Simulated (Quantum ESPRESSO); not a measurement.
# Energy-loss spectra of NaH at finite momentum

What would EELS show for NaH at finite q?

Program: Quantum ESPRESSO 7.5. Level of theory: DFT, PBE, plane waves with norm-conserving potentials (PseudoDojo), scalar-relativistic, Liouville-Lanczos linear response at finite momentum transfer. Results are calculated unless marked as measured.

## Step 1: The structure

The structure is cubic, space group Fm-3m (No. 225). Conventional cell: a = 4.880 Å, b = 4.880 Å, c = 4.880 Å, α = 90.00°, β = 90.00°, γ = 90.00°. Nearest to Na lie 6 H at 2.44 Å. Nearest to H lie 6 Na at 2.44 Å. Farther neighbours are not listed.

## Step 2: Ground state

First the ground state: is it a metal or has it a gap?

This step: DFT, PBE, plane waves with norm-conserving potentials (PseudoDojo), scalar-relativistic, ground state (Quantum ESPRESSO 7.5).

Contents of scf.in:

```
&control
  calculation = 'scf'
  prefix = 'x'
  outdir = './tmp'
  pseudo_dir = './'
  verbosity = 'high'
/
&system
  ibrav = 0
  nat = 2
  ntyp = 2
  ecutwfc = 90
  occupations = 'smearing'
  smearing = 'fd'
  degauss = 0.003675
  nbnd = 9
/
&electrons
  conv_thr = 1e-09
  electron_maxstep = 100
/
ATOMIC_SPECIES
  Na 1.0 Na.upf
  H 1.0 H.upf
CELL_PARAMETERS angstrom
  0.000000000000 2.440000000000 2.440000000000
  2.440000000000 0.000000000000 2.440000000000
  2.440000000000 2.440000000000 0.000000000000
ATOMIC_POSITIONS crystal
  Na 0.000000000000 0.000000000000 0.000000000000
  H 0.500000000000 0.500000000000 0.500000000000
K_POINTS automatic
  8 8 8 0 0 0
```

Command:

```sh
mpirun -n 4 pw.x -nk 4 -in scf.in
```

The log of the run:

```text
for quantum simulation of materials; please cite

     using ibrav=0 with symmetry is DISCOURAGED, use correct ibrav instead

     G-vector sticks info
     --------------------
     sticks:   dense  smooth     PW     G-vecs:    dense   smooth      PW
     Sum        1045    1045    313                22419    22419    3695

     Using Slab Decomposition

     bravais-lattice index     =            0
     lattice parameter (alat)  =       6.5208  a.u.
[...]
hartree contribution      =      37.12211356 Ry
     xc contribution           =     -14.47629658 Ry
     ewald contribution        =     -42.89522205 Ry

     convergence has been achieved in   7 iterations

     XML data file, charge density, pseudopotentials, collected wavefunctions

                                        0.00s GPU  (     247 calls)

=------------------------------------------------------------------------------=
   JOB DONE.
=------------------------------------------------------------------------------=
[key lines of the parts left out:]
!    total energy              =     -92.62307390 Ry
the Fermi energy is     2.5156 ev
```

It took 3.2 s on 4 MPI ranks of Arm Neoverse V1, shared host; peak memory 0.06 GiB; 13 s of CPU time.

Numbers from this step:

| Property | Result |
| --- | --- |
| total energy | -92.62 Ry |
| gap on the k-mesh | 3.717 eV |
| direct gap on the mesh | 4.562 eV |

There is a gap, 3.72 eV on this mesh (points off the mesh can give less).

## Step 3: Ground state with the final occupations

The ground state once more, with the occupations that the first run showed to fit.

Edit scf.in of step 2 so:

```diff
@@ -12,6 +12,3 @@
   ecutwfc = 90
-  occupations = 'smearing'
-  smearing = 'fd'
-  degauss = 0.003675
-  nbnd = 9
+  occupations = 'fixed'
 /
```

Command:

```sh
mpirun -n 4 pw.x -nk 4 -in scf.in
```

The log of the run:

```text
[banner, memory and clock lines left out]

     using ibrav=0 with symmetry is DISCOURAGED, use correct ibrav instead

     G-vector sticks info

     bravais-lattice index     =            0
     lattice parameter (alat)  =       6.5208  a.u.
     unit-cell volume          =     196.0632 (a.u.)^3
     number of atoms/cell      =            2
     number of atomic types    =            2
     number of electrons       =        10.00
     number of Kohn-Sham states=            5
[...]
!    total energy              =     -92.62307390 Ry
     estimated scf accuracy    <          7.6E-10 Ry

     The total energy is the sum of the following terms:
     one-electron contribution =     -72.37358654 Ry
     hartree contribution      =      37.12202033 Ry
     xc contribution           =     -14.47628565 Ry
     ewald contribution        =     -42.89522205 Ry

     convergence has been achieved in   8 iterations

     XML data file, charge density, pseudopotentials, collected wavefunctions

                                        0.00s GPU  (     224 calls)
```

Elapsed: 2.4 s, on 4 MPI ranks; peak memory 0.06 GiB; 9.2 s of CPU time.

## Step 4: Loss function, TDDFT

At finite momentum transfer the loss function −Im 1/ε shows plasmons and single-particle transitions.

This step: DFT, PBE, plane waves with norm-conserving potentials (PseudoDojo), scalar-relativistic, Liouville-Lanczos linear response at finite momentum transfer (Quantum ESPRESSO 7.5).

Contents of eels.in:

```
&lr_input
  prefix = 'x'
  outdir = './tmp'
  restart = .false.
/
&lr_control
  calculator = 'lanczos'
  itermax = 300
  q1 = 0.16476
  q2 = 0.0
  q3 = 0.0
  approximation = 'TDDFT'
  pseudo_hermitian = .true.
/
```

Contents of spectrum.in:

```
&lr_input
  prefix = 'x'
  outdir = './tmp'
  eels = .true.
  itermax0 = 300
  itermax = 20000
  extrapolation = 'osc'
  epsil = 0.02205
  units = 1
  start = 0.0
  end = 40
  increment = 0.08
/
```

Command:

```sh
mpirun -n 4 turbo_eels.x -nk 4 -in eels.in
turbo_spectrum.x -in spectrum.in
```

The log of the run:

```text
[banner, memory and clock lines left out]

     IMPORTANT: XC functional enforced from input :
     Exchange-correlation= PBE
                           (   1   4   3   4   0   0   0)
     Any further DFT definition will be discarded

     G-vector sticks info

     I. Timrov, N. Vast, R. Gebauer, and S. Baroni,
     Electron energy loss and inelastic x-ray scattering cross sections
     from time-dependent density-functional perturbation theory
     Phys. Rev. B 88, 064301 (2013); ibid. 91, 139901 (2015).

     I. Timrov, N. Vast, R. Gebauer, and S. Baroni,
     to time-dependent density-functional perturbation theory
     Comp. Phys. Commun. 196, 460 (2015).

     O. Motornyi, N. Vast, I. Timrov, O. Baseggio, S. Baroni, and A. Dal Corso
     Electron energy loss spectroscopy of bulk gold with ultrasoft
     pseudopotentials and the Liouville-Lanczos method
     Phys. Rev. B  102, 035156 (2020).

     Using the TDDFT approximation

     Transferred momentum: q = (   0.16476   0.00000   0.00000  ) in units 2*pi/a

     G-vector sticks info

     bravais-lattice index     =            0
     lattice parameter (alat)  =       6.5208  a.u.
     unit-cell volume          =     196.0632 (a.u.)^3
     number of atoms/cell      =            2
     number of atomic types    =            2
     number of electrons       =        10.00
     number of Kohn-Sham states=            5
     kinetic-energy cutoff     =      90.0000  Ry
     charge density cutoff     =     360.0000  Ry
     Exchange-correlation= PBE
                           (   1   4   3   4   0   0   0)

     celldm(1)=   6.520842  celldm(2)=   0.000000  celldm(3)=   0.000000
     celldm(4)=   0.000000  celldm(5)=   0.000000  celldm(6)=   0.000000

     crystal axes: (cart. coord. in units of alat)
               a(1) = (   0.000000   0.707107   0.707107 )
               a(2) = (   0.707107   0.000000   0.707107 )
               a(3) = (   0.707107   0.707107   0.000000 )

     reciprocal axes: (cart. coord. in units 2 pi/alat)
               b(1) = ( -0.707107  0.707107  0.707107 )
               b(2) = (  0.707107 -0.707107  0.707107 )
               b(3) = (  0.707107  0.707107 -0.707107 )

     ./Na.upf
     Pseudo is Norm-conserving, Zval =  9.0
     Generated using ONCVPSP code by D. R. Hamann
     Using radial grid of 1992 points,  4 beta functions with:
                l(1) =   0
                l(2) =   0
                l(3) =   1
                l(4) =   1

     ./H.upf
     Pseudo is Norm-conserving, Zval =  1.0
     Generated using ONCVPSP code by D. R. Hamann
     Using radial grid of 1166 points,  3 beta functions with:
                l(1) =   0
                l(2) =   0
                l(3) =   1

     atomic species   valence    mass     pseudopotential
     Na                9.00     1.00000     Na( 1.00)
     H                 1.00     1.00000     H ( 1.00)

     48 Sym. Ops., with inversion, found

   Cartesian axes

     site n.     atom                  positions (alat units)
         1        Na     tau(   1) = (   0.0000000   0.0000000   0.0000000  )
         2        H      tau(   2) = (   0.7071068   0.7071068   0.7071068  )

     number of k points=   200

     Number of k-points >= 100: set verbosity='high' to print them.

     Dense  grid:    22419 G-vectors     FFT dimensions: (  40,  40,  40)

     The potential is recalculated from file :

     Starting wfcs are    6 atomic wfcs

     Band Structure Calculation
     Davidson diagonalization with overlap

     ethr =  1.00E-11,  avg # of iterations =  8.8

     End of band structure calculation

     Number of k-points >= 100: set verbosity='high' to print the bands.

     highest occupied level (ev):     0.6019

     XML data file, pseudopotentials, collected wavefunctions

     bravais-lattice index     =            0
     lattice parameter (a_0)   =       6.5208  a.u.
     unit-cell volume          =     196.0632 (a.u.)^3
     number of atoms/cell      =            2
     number of atomic types    =            2
     kinetic-energy cut-off    =      90.0000  Ry
     charge density cut-off    =     360.0000  Ry
     Exchange-correlation= PBE
                           (   1   4   3   4   0   0   0)

     celldm(1)=    6.52084  celldm(2)=    0.00000  celldm(3)=    0.00000
     celldm(4)=    0.00000  celldm(5)=    0.00000  celldm(6)=    0.00000

     crystal axes: (cart. coord. in units of a_0)
               a(1) = (  0.0000  0.7071  0.7071 )
               a(2) = (  0.7071  0.0000  0.7071 )
               a(3) = (  0.7071  0.7071  0.0000 )

     reciprocal axes: (cart. coord. in units 2 pi/a_0)
               b(1) = ( -0.7071  0.7071  0.7071 )
               b(2) = (  0.7071 -0.7071  0.7071 )
               b(3) = (  0.7071  0.7071 -0.7071 )

     Atoms inside the unit cell:

   Cartesian axes

     site n.  atom      mass           positions (a_0 units)
        1     Na      1.0000   tau( 1) = (    0.00000    0.00000    0.00000  )
        2     H       1.0000   tau( 2) = (    0.70711    0.70711    0.70711  )

      8 Sym.Ops. (no q -> -q+G )

                                    s                        frac. trans.

      isym =  1     identity

 cryst.   s( 1) = (     1          0          0      )
                  (     0          1          0      )
                  (     0          0          1      )

 cart.    s( 1) = (  1.0000000 -0.0000000  0.0000000 )
                  ( -0.0000000  1.0000000  0.0000000 )
                  ( -0.0000000  0.0000000  1.0000000 )

 cryst.   s( 2) = (    -1          0          0      )
                  (    -1          0          1      )
                  (    -1          1          0      )

 cart.    s( 2) = (  1.0000000  0.0000000 -0.0000000 )
                  ( -0.0000000 -1.0000000 -0.0000000 )
                  ( -0.0000000 -0.0000000 -1.0000000 )

 cryst.   s( 3) = (     0         -1          1      )
                  (     0          0          1      )
                  (    -1          0          1      )

 cart.    s( 3) = (  1.0000000 -0.0000000 -0.0000000 )
                  ( -0.0000000 -0.0000000  1.0000000 )
                  ( -0.0000000 -1.0000000  0.0000000 )

 cryst.   s( 4) = (     0          1         -1      )
                  (    -1          1          0      )
                  (     0          1          0      )

 cart.    s( 4) = (  1.0000000  0.0000000  0.0000000 )
                  ( -0.0000000  0.0000000 -1.0000000 )
                  ( -0.0000000  1.0000000 -0.0000000 )

 cryst.   s( 5) = (     0         -1          1      )
[...]
cart.    s( 5) = (  1.0000000 -0.0000000 -0.0000000 )
[...]
cryst.   s( 6) = (     0          1         -1      )
[...]
cart.    s( 6) = (  1.0000000  0.0000000  0.0000000 )
[...]
cryst.   s( 7) = (    -1          0          0      )
                  (    -1          1          0      )
                  (    -1          0          1      )

 cart.    s( 7) = (  1.0000000 -0.0000000  0.0000000 )
                  ( -0.0000000 -0.0000000 -1.0000000 )
                  ( -0.0000000 -1.0000000 -0.0000000 )

 cryst.   s( 8) = (     1          0          0      )
                  (     0          0          1      )
                  (     0          1          0      )

 cart.    s( 8) = (  1.0000000  0.0000000 -0.0000000 )
                  ( -0.0000000  0.0000000  1.0000000 )
                  ( -0.0000000  1.0000000  0.0000000 )

     G cutoff =  387.7485  (  22419 G-vectors)     FFT grid: ( 40, 40, 40)
     number of k points=   200
                       cart. coord. in units 2pi/a_0
        k(    1) = (   0.0000000   0.0000000   0.0000000), wk =   0.0039062
        k(    2) = (   0.1647600   0.0000000   0.0000000), wk =   0.0000000
        k(    3) = (   0.0883883   0.0883883  -0.0883883), wk =   0.0156250
        k(    4) = (   0.2531483   0.0883883  -0.0883883), wk =   0.0000000
        k(    5) = (   0.1767767   0.1767767  -0.1767767), wk =   0.0156250
        k(    6) = (   0.3415367   0.1767767  -0.1767767), wk =   0.0000000
        k(    7) = (   0.2651650   0.2651650  -0.2651650), wk =   0.0156250
        k(    8) = (   0.4299250   0.2651650  -0.2651650), wk =   0.0000000
        k(    9) = (  -0.3535534  -0.3535534   0.3535534), wk =   0.0156250
        k(   10) = (  -0.1887934  -0.3535534   0.3535534), wk =   0.0000000
        k(   11) = (   0.1767767   0.0000000   0.0000000), wk =   0.0039062
        k(   12) = (   0.3415367   0.0000000   0.0000000), wk =   0.0000000
        k(   13) = (   0.2651650   0.0883883  -0.0883883), wk =   0.0156250
        k(   14) = (   0.4299250   0.0883883  -0.0883883), wk =   0.0000000
        k(   15) = (   0.3535534   0.1767767  -0.1767767), wk =   0.0156250
        k(   16) = (   0.5183134   0.1767767  -0.1767767), wk =   0.0000000
[...]
k(  193) = (   0.0000000  -0.1767767  -0.7071068), wk =   0.0156250
        k(  194) = (   0.1647600  -0.1767767  -0.7071068), wk =   0.0000000
        k(  195) = (   0.1767767  -0.0000000  -0.7071068), wk =   0.0078125
        k(  196) = (   0.3415367  -0.0000000  -0.7071068), wk =   0.0000000
        k(  197) = (  -0.1767767  -0.0000000   0.7071068), wk =   0.0078125
        k(  198) = (  -0.0120167  -0.0000000   0.7071068), wk =   0.0000000
        k(  199) = (   0.3535534   0.0000000  -0.7071068), wk =   0.0078125
        k(  200) = (   0.5183134   0.0000000  -0.7071068), wk =   0.0000000

     ./Na.upf
     Pseudo is Norm-conserving, Zval =  9.0
     Generated using ONCVPSP code by D. R. Hamann
     Using radial grid of 1992 points,  4 beta functions with:
                l(1) =   0
                l(2) =   0
                l(3) =   1
                l(4) =   1

     ./H.upf
     Pseudo is Norm-conserving, Zval =  1.0
     Generated using ONCVPSP code by D. R. Hamann
     Using radial grid of 1166 points,  3 beta functions with:
                l(1) =   0
                l(2) =   0
                l(3) =   1

     LANCZOS LINEAR-RESPONSE SPECTRUM CALCULATION

     Using the pseudo-Hermitian Lanczos algorithm

     Number of Lanczos iterations =    300

     Lanczos iteration:      1
     alpha(00000001)=  0.000000
     beta (00000001)=  0.385323
     gamma(00000001)=  0.385323
     z1=       1  0.000000000000000E+00  0.000000000000000E+00

     Lanczos iteration:      2
     alpha(00000002)=  0.000000
     beta (00000002)= 14.940790
     gamma(00000002)= 14.940790
     z1=       1  0.257900119324362E-01 -0.900495721839568E-18

     Lanczos iteration:      3
     alpha(00000003)=  0.000000
     beta (00000003)= 28.298053
     gamma(00000003)= 28.298053
     z1=       1  0.000000000000000E+00  0.000000000000000E+00

     Lanczos iteration:      4
     alpha(00000004)=  0.000000
     beta (00000004)= 32.394700
     gamma(00000004)= 32.394700
     z1=       1 -0.225285967577993E-01  0.124053384569462E-14

     Lanczos iteration:      5
     alpha(00000005)=  0.000000
     beta (00000005)= 37.839476
     gamma(00000005)= 37.839476
     z1=       1  0.000000000000000E+00  0.000000000000000E+00

     Lanczos iteration:      6
     alpha(00000006)=  0.000000
     beta (00000006)= 44.793787
     gamma(00000006)= 44.793787
     z1=       1  0.190309942902416E-01 -0.196786647085756E-14

     Lanczos iteration:      7
     alpha(00000007)=  0.000000
     beta (00000007)= 50.285461
     gamma(00000007)= 50.285461
     z1=       1  0.000000000000000E+00  0.000000000000000E+00

     Lanczos iteration:      8
     alpha(00000008)=  0.000000
     beta (00000008)= 50.564524
     gamma(00000008)= 50.564524
     z1=       1 -0.189259631564166E-01  0.271595960850752E-14

     Lanczos iteration:      9
     alpha(00000009)=  0.000000
     beta (00000009)= 45.767362
     gamma(00000009)= 45.767362
     z1=       1  0.000000000000000E+00  0.000000000000000E+00

     Lanczos iteration:     10
     alpha(00000010)=  0.000000
     beta (00000010)= 43.757581
     gamma(00000010)= 43.757581
     z1=       1  0.197952306458028E-01 -0.381352650792866E-14

[... 280 further cycles ...]
     Lanczos iteration:    291
     alpha(00000291)=  0.000000
     beta (00000291)= 46.778218
     gamma(00000291)= 46.778218
     z1=       1  0.000000000000000E+00  0.000000000000000E+00

     Lanczos iteration:    292
     alpha(00000292)=  0.000000
     beta (00000292)= 46.762321
     gamma(00000292)= 46.762321
     z1=       1 -0.569078265634032E-02 -0.405189699680703E-13

     Lanczos iteration:    293
     alpha(00000293)=  0.000000
     beta (00000293)= 46.371140
     gamma(00000293)= 46.371140
     z1=       1  0.000000000000000E+00  0.000000000000000E+00

     Lanczos iteration:    294
     alpha(00000294)=  0.000000
     beta (00000294)= 47.168918
     gamma(00000294)= 47.168918
     z1=       1  0.559453327283721E-02  0.403419850420844E-13

     Lanczos iteration:    295
     alpha(00000295)=  0.000000
     beta (00000295)= 46.207523
     gamma(00000295)= 46.207523
     z1=       1  0.000000000000000E+00  0.000000000000000E+00

     Lanczos iteration:    296
     alpha(00000296)=  0.000000
     beta (00000296)= 46.892829
     gamma(00000296)= 46.892829
     z1=       1 -0.551277308159149E-02 -0.402712596641121E-13

     Lanczos iteration:    297
     alpha(00000297)=  0.000000
     beta (00000297)= 46.415776
     gamma(00000297)= 46.415776
     z1=       1  0.000000000000000E+00  0.000000000000000E+00

     Lanczos iteration:    298
     alpha(00000298)=  0.000000
     beta (00000298)= 46.951664
     gamma(00000298)= 46.951664
     z1=       1  0.544985240310085E-02  0.403318565193787E-13

     Lanczos iteration:    299
     alpha(00000299)=  0.000000
     beta (00000299)= 46.302420
     gamma(00000299)= 46.302420
     z1=       1  0.000000000000000E+00  0.000000000000000E+00

     Lanczos iteration:    300
     alpha(00000300)=  0.000000
     beta (00000300)= 46.788669
     gamma(00000300)= 46.788669
     z1=       1 -0.539321501970116E-02 -0.404373620099609E-13
     End of Lanczos iterations

     Finished linear response calculation...

                                        0.00s GPU  (     150 calls)
                                        0.00s GPU  (    3750 calls)

     US routines

     EELS routines
                                        0.00s GPU  (     150 calls)

Note: The following floating-point exceptions are signalling: IEEE_UNDERFLOW_FLAG
```

It took 95 s on 4 MPI ranks; peak memory 0.12 GiB; 6.3 min of CPU time.

Read-outs, printed or worked out from the files:

| Item | Value |
| --- | --- |
| f-sum rule violated by | 78.56 % |
| centre of weight of the strongest loss peak in the window | 11.20 eV |

(Continued in part 2 of 2.)

[Machine, clock, banner and «Message from routine» lines are left out of the logs.]

[Logs are printed without paths, hosts, clocks, repeated set-up lines and the standing remarks that a program may print on its own settings, such as how far it seeks lower states.]

[Hosts, paths, dates, database ids (printed as entryN), source tags and the programs' standing remarks are cut or masked in the printed files.]
